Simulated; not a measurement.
**Magnetic state of FeC2S2N2 from several starts**

Wanted: the moments of FeC2S2N2 and the energy of each order that was tried.

Main program and level: unnamed code; PBEsol with U = 4.5 eV on Fe d; plane-wave spin-polarised DFT, collinear, default PAW files, self-consistent single point.

This is a report of a sequence of runs, with most program output left out.

## 1. Set-up

The structure is monoclinic, space group C2/m (No. 12). Conventional cell: a = 10.630 Å, b = 3.742 Å, c = 6.168 Å, α = 90.00°, β = 105.04°, γ = 90.00°. Fe has 2 N at 2.06 Å and 4 S at 2.57 Å nearest. C has 1 N at 1.18 Å and 1 S at 1.67 Å nearest. S has 1 C at 1.67 Å and 2 Fe at 2.57 Å nearest. Nearest to N lie 1 C at 1.18 Å and 1 Fe at 2.06 Å. Farther neighbours and most contacts between anions are not listed.

As a file:

```cif
data_structure
_symmetry_space_group_name_H-M 'P 1'
_symmetry_Int_Tables_number 1
_cell_length_a 5.6347
_cell_length_b 5.6347
_cell_length_c 6.1680
_cell_angle_alpha 104.166
_cell_angle_beta 104.166
_cell_angle_gamma 38.786
_cell_volume 118.47
loop_
_atom_site_label
_atom_site_type_symbol
_atom_site_fract_x
_atom_site_fract_y
_atom_site_fract_z
_atom_site_occupancy
Fe1 Fe 0.00000 0.00000 0.00000 1
C2 C 0.75861 0.75861 0.22200 1
C3 C 0.24139 0.24139 0.77800 1
S4 S 0.61030 0.61030 0.26680 1
S5 S 0.38970 0.38970 0.73320 1
N6 N 0.85963 0.85963 0.17658 1
N7 N 0.14037 0.14037 0.82342 1
```

## 2. Start 1: ferro +

The density is converged from the given moments; the state reached depends on that start.

All moments start parallel, the simplest order.

Contents of input.yaml:

```yaml
crystal:
  lattice:
    - [5.315, -1.871, 0.0]
    - [5.315, 1.871, 0.0]
    - [-1.6003469016, 0.0, 5.9567704165]
  atoms:
    - { symbol: Fe, position: [0.0, 0.0, 0.0], spin: 4.0 }
    - { symbol: C, position: [0.75861, 0.75861, 0.222] }
    - { symbol: C, position: [0.24139, 0.24139, 0.778] }
    - { symbol: S, position: [0.6103, 0.6103, 0.2668] }
    - { symbol: S, position: [0.3897, 0.3897, 0.7332] }
    - { symbol: "N", position: [0.85963, 0.85963, 0.17658] }
    - { symbol: "N", position: [0.14037, 0.14037, 0.82342] }
magnetization:
  spin_polarized: true
kpoints:
  mp_grid: { grid: [8, 8, 6] }
hamiltonian:
  xc: pbesol
  hubbard:
    sites: [{ species: Fe, l: d, u_eff: 4.5 }]
    projectors: ortho-atomic
scf:
  occupations: { method: fermi_dirac, width: 0.05 }
checkpoint:
  write: ground.run
  compress: false
  write_wavefunctions: false
  write_every: 100000
```

Started as:

```console
$ dft run input.yaml --threads 4 --pin off --max-ram 8192MiB --backend cpu --events-out ev --progress --plain --runs-dir out
```

Elapsed: 35 s, on 4 threads of Intel Xeon 6975P-C (Granite Rapids), shared host; peak memory 3.3 GiB.

Site moment by atom:

```
atom  site moment (μB)
 Fe1              3.33
  C2              0.00
  C3              0.00
  S4              0.03
  S5              0.03
  N6              0.02
  N7              0.02
```

The run ends ferromagnetic, with moments up to 3.33 μB.

## 3. Start 2: antiferro q=(0,1/2,0) +−

Wavevectors q are in fractions of the reciprocal vectors of the first cell as typed.

Now an order with opposed moments, at the same cutoff and smearing.

To compare like with like, the orbital state of the lowest run so far is carried over.

The cell is doubled to 14 atoms to hold this order.

Contents of input.yaml:

```yaml
crystal:
  lattice:
    - [5.315, -1.871, 0.0]
    - [10.63, 3.742, 0.0]
    - [-1.6003469016, 0.0, 5.9567704165]
  atoms:
    - { symbol: Fe, position: [0.0, 0.0, 0.0], spin: 4.0 }
    - { symbol: Fe, position: [0.0, 0.5, 0.0], spin: -4.0 }
    - { symbol: C, position: [0.75861, 0.379305, 0.222] }
    - { symbol: C, position: [0.75861, 0.879305, 0.222] }
    - { symbol: C, position: [0.24139, 0.120695, 0.778] }
    - { symbol: C, position: [0.24139, 0.620695, 0.778] }
    - { symbol: S, position: [0.6103, 0.30515, 0.2668] }
    - { symbol: S, position: [0.6103, 0.80515, 0.2668] }
    - { symbol: S, position: [0.3897, 0.19485, 0.7332] }
    - { symbol: S, position: [0.3897, 0.69485, 0.7332] }
    - { symbol: "N", position: [0.85963, 0.429815, 0.17658] }
    - { symbol: "N", position: [0.85963, 0.929815, 0.17658] }
    - { symbol: "N", position: [0.14037, 0.070185, 0.82342] }
    - { symbol: "N", position: [0.14037, 0.570185, 0.82342] }
magnetization:
  spin_polarized: true
kpoints:
  mp_grid: { grid: [8, 4, 6] }
hamiltonian:
  xc: pbesol
  hubbard:
    occupation_matrices:
      a0_more:
        matrix:
          - [0.9955, 0.0007, 0.0, 0.0038, 0.0]
          - [0.0007, 0.9924, 0.0, -0.0053, 0.0]
          - [0.0, 0.0, 0.9914, 0.0, -0.0039]
          - [0.0038, -0.0053, 0.0, 0.989, 0.0]
          - [0.0, 0.0, -0.0039, 0.0, 0.9898]
      a0_less:
        matrix:
          - [0.0357, -0.0164, 0.0, -0.0135, 0.0]
          - [-0.0164, 0.108, 0.0, 0.0678, 0.0]
          - [0.0, 0.0, 0.3451, 0.0, 0.3251]
          - [-0.0135, 0.0678, 0.0, 0.0763, 0.0]
          - [0.0, 0.0, 0.3251, 0.0, 0.7872]
    sites:
      - { site: 0, l: d, u_eff: 4.5, starting_ns: [{ spin: up, occupation_matrix: a0_more }, { spin: down, occupation_matrix: a0_less }] }
      - { site: 1, l: d, u_eff: 4.5, starting_ns: [{ spin: up, occupation_matrix: a0_less }, { spin: down, occupation_matrix: a0_more }] }
    projectors: ortho-atomic
scf:
  occupations: { method: fermi_dirac, width: 0.05 }
  lower_state_search: "off"
checkpoint:
  write: ground.run
  compress: false
  write_wavefunctions: false
  write_every: 100000
```

Elapsed: 4.6 min, on 4 threads; peak memory 4.4 GiB.

Site moment by atom:

```
atom  site moment (μB)
 Fe1              3.31
 Fe2             -3.31
  C3             -0.01
  C4              0.01
  C5              0.01
  C6             -0.01
  S7              0.00
  S8              0.00
  S9              0.00
 S10              0.00
 N11             -0.01
 N12              0.01
 N13              0.01
 N14             -0.01
```

The program warns that the typed orbital occupations were not kept in this run.

The run ends antiferromagnetic, with moments up to 3.31 μB, 3.92 meV an atom below the first run in free energy.

## 4. Order 3, typed as antiferro q=(1/2,1/2,1/2) +−

To compare like with like, the orbital state of the lowest run so far is carried over.

The cell is doubled to 14 atoms to hold this order.

This run holds the same structure in another cell (a 5.635 → 11.269 Å, b 11.269 → 10.630 Å, c 6.168 → 7.265 Å, α 104.2 → 59.2°, β 104.2 → 55.4°, γ 38.8 → 19.4°).

Contents of input.yaml:

```yaml
crystal:
  lattice:
    - [10.63, -3.742, 0.0]
    - [10.63, 0.0, 0.0]
    - [3.7146530984, -1.871, 5.9567704165]
  atoms:
    - { symbol: Fe, position: [0.0, 0.0, 0.0], spin: 4.0 }
    - { symbol: Fe, position: [0.5, 0.0, 0.0], spin: -4.0 }
    - { symbol: C, position: [0.889, 0.75861, 0.222] }
    - { symbol: C, position: [0.389, 0.75861, 0.222] }
    - { symbol: C, position: [0.611, 0.24139, 0.778] }
    - { symbol: C, position: [0.111, 0.24139, 0.778] }
    - { symbol: S, position: [0.8666, 0.6103, 0.2668] }
    - { symbol: S, position: [0.3666, 0.6103, 0.2668] }
    - { symbol: S, position: [0.6334, 0.3897, 0.7332] }
    - { symbol: S, position: [0.1334, 0.3897, 0.7332] }
    - { symbol: "N", position: [0.91171, 0.85963, 0.17658] }
    - { symbol: "N", position: [0.41171, 0.85963, 0.17658] }
    - { symbol: "N", position: [0.58829, 0.14037, 0.82342] }
    - { symbol: "N", position: [0.08829, 0.14037, 0.82342] }
magnetization:
  spin_polarized: true
kpoints:
  mp_grid: { grid: [8, 8, 8] }
hamiltonian:
  xc: pbesol
  hubbard:
    occupation_matrices:
      a0_more:
        matrix:
          - [0.9949, 0.0011, 0.0, 0.0043, 0.0005]
          - [0.0011, 0.9919, -0.0011, -0.0035, -0.0013]
          - [0.0, -0.0011, 0.9919, 0.0006, -0.0014]
          - [0.0043, -0.0035, 0.0006, 0.9866, 0.0007]
          - [0.0005, -0.0013, -0.0014, 0.0007, 0.9924]
      a0_less:
        matrix:
          - [0.0616, -0.0975, -0.0383, 0.1005, -0.057]
          - [-0.0975, 0.3997, 0.1057, -0.2875, 0.1929]
          - [-0.0383, 0.1057, 0.1627, -0.1271, 0.03]
          - [0.1005, -0.2875, -0.1271, 0.5545, -0.2537]
          - [-0.057, 0.1929, 0.03, -0.2537, 0.1826]
    sites:
      - { site: 0, l: d, u_eff: 4.5, starting_ns: [{ spin: up, occupation_matrix: a0_more }, { spin: down, occupation_matrix: a0_less }] }
      - { site: 1, l: d, u_eff: 4.5, starting_ns: [{ spin: up, occupation_matrix: a0_less }, { spin: down, occupation_matrix: a0_more }] }
    projectors: ortho-atomic
scf:
  occupations: { method: fermi_dirac, width: 0.05 }
  lower_state_search: "off"
checkpoint:
  write: ground.run
  compress: false
  write_wavefunctions: false
  write_every: 100000
```

It took 2.5 min on 4 threads; peak memory 5.3 GiB.

Site moment by atom:

```csv
atom,site moment (μB)
Fe1,3.31
Fe2,-3.31
C3,0.01
C4,-0.01
C5,-0.01
C6,0.01
S7,-0.02
S8,0.02
S9,0.02
S10,-0.02
N11,-0.01
N12,0.01
N13,0.01
N14,-0.01
```

The run ends antiferromagnetic, with moments up to 3.31 μB, 5.24 meV an atom below the first run in free energy.

## 5. Start 4: antiferro q=(0,0,1/2) +−

To compare like with like, the orbital state of the lowest run so far is carried over.

The cell is doubled to 14 atoms to hold this order.

This run holds the same structure in another cell (a 11.269 → 5.635 Å, b 10.630 → 5.635 Å, c 7.265 → 12.336 Å, α 59.2 → 104.2°, β 55.4 → 104.2°, γ 19.4 → 38.8°).

Contents of input.yaml:

```yaml
crystal:
  lattice:
    - [5.315, -1.871, 0.0]
    - [5.315, 1.871, 0.0]
    - [-3.2006938032, 0.0, 11.913540833]
  atoms:
    - { symbol: Fe, position: [0.0, 0.0, 0.0], spin: 4.0 }
    - { symbol: Fe, position: [0.0, 0.0, 0.5], spin: -4.0 }
    - { symbol: C, position: [0.75861, 0.75861, 0.111] }
    - { symbol: C, position: [0.75861, 0.75861, 0.611] }
    - { symbol: C, position: [0.24139, 0.24139, 0.389] }
    - { symbol: C, position: [0.24139, 0.24139, 0.889] }
    - { symbol: S, position: [0.6103, 0.6103, 0.1334] }
    - { symbol: S, position: [0.6103, 0.6103, 0.6334] }
    - { symbol: S, position: [0.3897, 0.3897, 0.3666] }
    - { symbol: S, position: [0.3897, 0.3897, 0.8666] }
    - { symbol: "N", position: [0.85963, 0.85963, 0.08829] }
    - { symbol: "N", position: [0.85963, 0.85963, 0.58829] }
    - { symbol: "N", position: [0.14037, 0.14037, 0.41171] }
    - { symbol: "N", position: [0.14037, 0.14037, 0.91171] }
magnetization:
  spin_polarized: true
kpoints:
  mp_grid: { grid: [8, 8, 3] }
hamiltonian:
  xc: pbesol
  hubbard:
    occupation_matrices:
      a0_more:
        matrix:
          - [0.9948, 0.0012, 0.0, 0.0041, 0.0003]
          - [0.0012, 0.9922, -0.0006, -0.0035, -0.0007]
          - [0.0, -0.0006, 0.9914, 0.0006, -0.0011]
          - [0.0041, -0.0035, 0.0006, 0.9863, 0.0005]
          - [0.0003, -0.0007, -0.0011, 0.0005, 0.9928]
      a0_less:
        matrix:
          - [0.105, -0.1569, -0.0355, 0.1781, -0.0573]
          - [-0.1569, 0.4191, 0.0652, -0.3161, 0.1216]
          - [-0.0355, 0.0652, 0.1361, -0.0828, -0.0115]
          - [0.1781, -0.3161, -0.0828, 0.6069, -0.1648]
          - [-0.0573, 0.1216, -0.0115, -0.1648, 0.0987]
    sites:
      - { site: 0, l: d, u_eff: 4.5, starting_ns: [{ spin: up, occupation_matrix: a0_more }, { spin: down, occupation_matrix: a0_less }] }
      - { site: 1, l: d, u_eff: 4.5, starting_ns: [{ spin: up, occupation_matrix: a0_less }, { spin: down, occupation_matrix: a0_more }] }
    projectors: ortho-atomic
scf:
  occupations: { method: fermi_dirac, width: 0.05 }
  lower_state_search: "off"
checkpoint:
  write: ground.run
  compress: false
  write_wavefunctions: false
  write_every: 100000
```

Run time: 51 s. Hardware: 4 threads; peak memory 2.5 GiB; 3.3 min of CPU time.

The run ends antiferromagnetic, with moments up to 3.32 μB, 2.12 meV an atom below the first run in free energy.

## 6. Run 5 (antiferro q=(1/2,1/2,0) +−)

The shells start from the occupation matrices of the lowest run so far, in the hope that the orders share one orbital state.

The cell is doubled to 14 atoms to hold this order.

This run holds the same structure in another cell (a 5.635 → 11.269 Å, b 5.635 → 10.630 Å, c 12.336 → 6.168 Å, α 104.2 → 105.0°, γ 38.8 → 19.4°).

input.yaml, the sections that differ from step 5:

```yaml
crystal:
  lattice:
    - [10.63, -3.742, 0.0]
    - [10.63, 0.0, 0.0]
    - [-1.6003469016, 0.0, 5.9567704165]
  atoms:
    - { symbol: Fe, position: [0.0, 0.0, 0.0], spin: 4.0 }
    - { symbol: Fe, position: [0.5, 0.0, 0.0], spin: -4.0 }
    - { symbol: C, position: [0.0, 0.75861, 0.222] }
    - { symbol: C, position: [0.5, 0.75861, 0.222] }
    - { symbol: C, position: [0.0, 0.24139, 0.778] }
    - { symbol: C, position: [0.5, 0.24139, 0.778] }
    - { symbol: S, position: [0.0, 0.6103, 0.2668] }
    - { symbol: S, position: [0.5, 0.6103, 0.2668] }
    - { symbol: S, position: [0.0, 0.3897, 0.7332] }
    - { symbol: S, position: [0.5, 0.3897, 0.7332] }
    - { symbol: "N", position: [0.0, 0.85963, 0.17658] }
    - { symbol: "N", position: [0.5, 0.85963, 0.17658] }
    - { symbol: "N", position: [0.0, 0.14037, 0.82342] }
    - { symbol: "N", position: [0.5, 0.14037, 0.82342] }
kpoints:
  mp_grid: { grid: [4, 8, 6] }
# magnetization, hamiltonian, scf, checkpoint: as in step 5
```

Run time: 23 s. Hardware: 4 threads; peak memory 2.6 GiB.

The run ends antiferromagnetic, with moments up to 3.31 μB, 5.34 meV an atom below the first run in free energy.

## 7. Start 6: antiferro q=(0,1/2,1/2) +−

To compare like with like, the orbital state of the lowest run so far is carried over.

This order needs a doubled cell of 14 atoms.

This run holds the same structure in another cell (a 11.269 → 5.635 Å, b 10.630 → 11.269 Å, c 6.168 → 7.265 Å, α 105.0 → 55.4°, β 104.2 → 66.6°, γ 19.4 → 38.8°).

Contents of input.yaml:

```yaml
crystal:
  lattice:
    - [5.315, -1.871, 0.0]
    - [10.63, 3.742, 0.0]
    - [3.7146530984, 1.871, 5.9567704165]
  atoms:
    - { symbol: Fe, position: [0.0, 0.0, 0.0], spin: 4.0 }
    - { symbol: Fe, position: [0.0, 0.5, 0.0], spin: -4.0 }
    - { symbol: C, position: [0.75861, 0.268305, 0.222] }
    - { symbol: C, position: [0.75861, 0.768305, 0.222] }
    - { symbol: C, position: [0.24139, 0.731695, 0.778] }
    - { symbol: C, position: [0.24139, 0.231695, 0.778] }
    - { symbol: S, position: [0.6103, 0.17175, 0.2668] }
    - { symbol: S, position: [0.6103, 0.67175, 0.2668] }
    - { symbol: S, position: [0.3897, 0.82825, 0.7332] }
    - { symbol: S, position: [0.3897, 0.32825, 0.7332] }
    - { symbol: "N", position: [0.85963, 0.341525, 0.17658] }
    - { symbol: "N", position: [0.85963, 0.841525, 0.17658] }
    - { symbol: "N", position: [0.14037, 0.658475, 0.82342] }
    - { symbol: "N", position: [0.14037, 0.158475, 0.82342] }
magnetization:
  spin_polarized: true
kpoints:
  mp_grid: { grid: [8, 4, 5] }
hamiltonian:
  xc: pbesol
  hubbard:
    occupation_matrices:
      a0_more:
        matrix:
          - [0.9948, 0.0012, 0.0, 0.0042, 0.0003]
          - [0.0012, 0.9922, -0.0006, -0.0035, -0.0007]
          - [0.0, -0.0006, 0.9913, 0.0006, -0.0011]
          - [0.0042, -0.0035, 0.0006, 0.9863, 0.0005]
          - [0.0003, -0.0007, -0.0011, 0.0005, 0.9927]
      a0_less:
        matrix:
          - [0.1042, -0.1561, -0.0357, 0.1769, -0.0575]
          - [-0.1561, 0.4192, 0.066, -0.3159, 0.1228]
          - [-0.0357, 0.066, 0.1367, -0.0838, -0.011]
          - [0.1769, -0.3159, -0.0838, 0.6063, -0.1664]
          - [-0.0575, 0.1228, -0.011, -0.1664, 0.0998]
    sites:
      - { site: 0, l: d, u_eff: 4.5, starting_ns: [{ spin: up, occupation_matrix: a0_more }, { spin: down, occupation_matrix: a0_less }] }
      - { site: 1, l: d, u_eff: 4.5, starting_ns: [{ spin: up, occupation_matrix: a0_less }, { spin: down, occupation_matrix: a0_more }] }
    projectors: ortho-atomic
scf:
  occupations: { method: fermi_dirac, width: 0.05 }
  lower_state_search: "off"
checkpoint:
  write: ground.run
  compress: false
  write_wavefunctions: false
  write_every: 100000
```

Elapsed: 48 s, on 4 threads; peak memory 2.2 GiB; 3.1 min of CPU time.

The run ends antiferromagnetic, with moments up to 3.31 μB, 3.91 meV an atom below the first run in free energy.

## 8. Start 7: antiferro q=(1/2,1/2,1/2) +−

The same order again, its shells started from the orbital state of the lowest run.

input.yaml, the sections that differ from step 7:

```yaml
crystal:
  lattice:
    - [10.63, -3.742, 0.0]
    - [10.63, 0.0, 0.0]
    - [3.7146530984, -1.871, 5.9567704165]
  atoms:
    - { symbol: Fe, position: [0.0, 0.0, 0.0], spin: 4.0 }
    - { symbol: Fe, position: [0.5, 0.0, 0.0], spin: -4.0 }
    - { symbol: C, position: [0.889, 0.75861, 0.222] }
    - { symbol: C, position: [0.389, 0.75861, 0.222] }
    - { symbol: C, position: [0.611, 0.24139, 0.778] }
    - { symbol: C, position: [0.111, 0.24139, 0.778] }
    - { symbol: S, position: [0.8666, 0.6103, 0.2668] }
    - { symbol: S, position: [0.3666, 0.6103, 0.2668] }
    - { symbol: S, position: [0.6334, 0.3897, 0.7332] }
    - { symbol: S, position: [0.1334, 0.3897, 0.7332] }
    - { symbol: "N", position: [0.91171, 0.85963, 0.17658] }
    - { symbol: "N", position: [0.41171, 0.85963, 0.17658] }
    - { symbol: "N", position: [0.58829, 0.14037, 0.82342] }
    - { symbol: "N", position: [0.08829, 0.14037, 0.82342] }
kpoints:
  mp_grid: { grid: [8, 8, 8] }
# magnetization, hamiltonian, scf, checkpoint: as in step 7
```

It took 51 s on 4 threads; peak memory 5.2 GiB; 3.3 min of CPU time.

The run ends antiferromagnetic, with moments up to 3.31 μB, 5.24 meV an atom below the first run in free energy.

It ends on the same state as the earlier run of this order.

## 9. Start 8: antiferro q=(0,1/2,0) +−

An open shell under U can end in several orbital states, so this order is run again from the occupation matrices of the lowest run so far.

input.yaml, the sections that differ from step 8:

```yaml
crystal:
  lattice:
    - [5.315, -1.871, 0.0]
    - [10.63, 3.742, 0.0]
    - [-1.6003469016, 0.0, 5.9567704165]
  atoms:
    - { symbol: Fe, position: [0.0, 0.0, 0.0], spin: 4.0 }
    - { symbol: Fe, position: [0.0, 0.5, 0.0], spin: -4.0 }
    - { symbol: C, position: [0.75861, 0.379305, 0.222] }
    - { symbol: C, position: [0.75861, 0.879305, 0.222] }
    - { symbol: C, position: [0.24139, 0.120695, 0.778] }
    - { symbol: C, position: [0.24139, 0.620695, 0.778] }
    - { symbol: S, position: [0.6103, 0.30515, 0.2668] }
    - { symbol: S, position: [0.6103, 0.80515, 0.2668] }
    - { symbol: S, position: [0.3897, 0.19485, 0.7332] }
    - { symbol: S, position: [0.3897, 0.69485, 0.7332] }
    - { symbol: "N", position: [0.85963, 0.429815, 0.17658] }
    - { symbol: "N", position: [0.85963, 0.929815, 0.17658] }
    - { symbol: "N", position: [0.14037, 0.070185, 0.82342] }
    - { symbol: "N", position: [0.14037, 0.570185, 0.82342] }
kpoints:
  mp_grid: { grid: [8, 4, 6] }
# magnetization, hamiltonian, scf, checkpoint: as in step 8
```

Run time: 63 s. Hardware: 4 threads; peak memory 2.5 GiB; 4 min of CPU time.

The run ends antiferromagnetic, with moments up to 3.31 μB, 3.92 meV an atom below the first run in free energy.

It ends on the same state as the earlier run of this order.

(Part 1 of 2 ends here.)

[Logs and program files are shortened in this print: banners, set-up blocks, solver, clock and traceback lines can be left out without a mark of their own.]

[Logs are printed without paths, hosts, clocks, repeated set-up lines and the standing remarks that a program may print on its own settings, such as how far it seeks lower states.]

[Hosts, paths, dates, database ids (printed as entryN), source tags and the programs' standing remarks are cut or masked in the printed files.]

[Where a cell is said to come from a database of computed structures, the database is the Materials Project.]
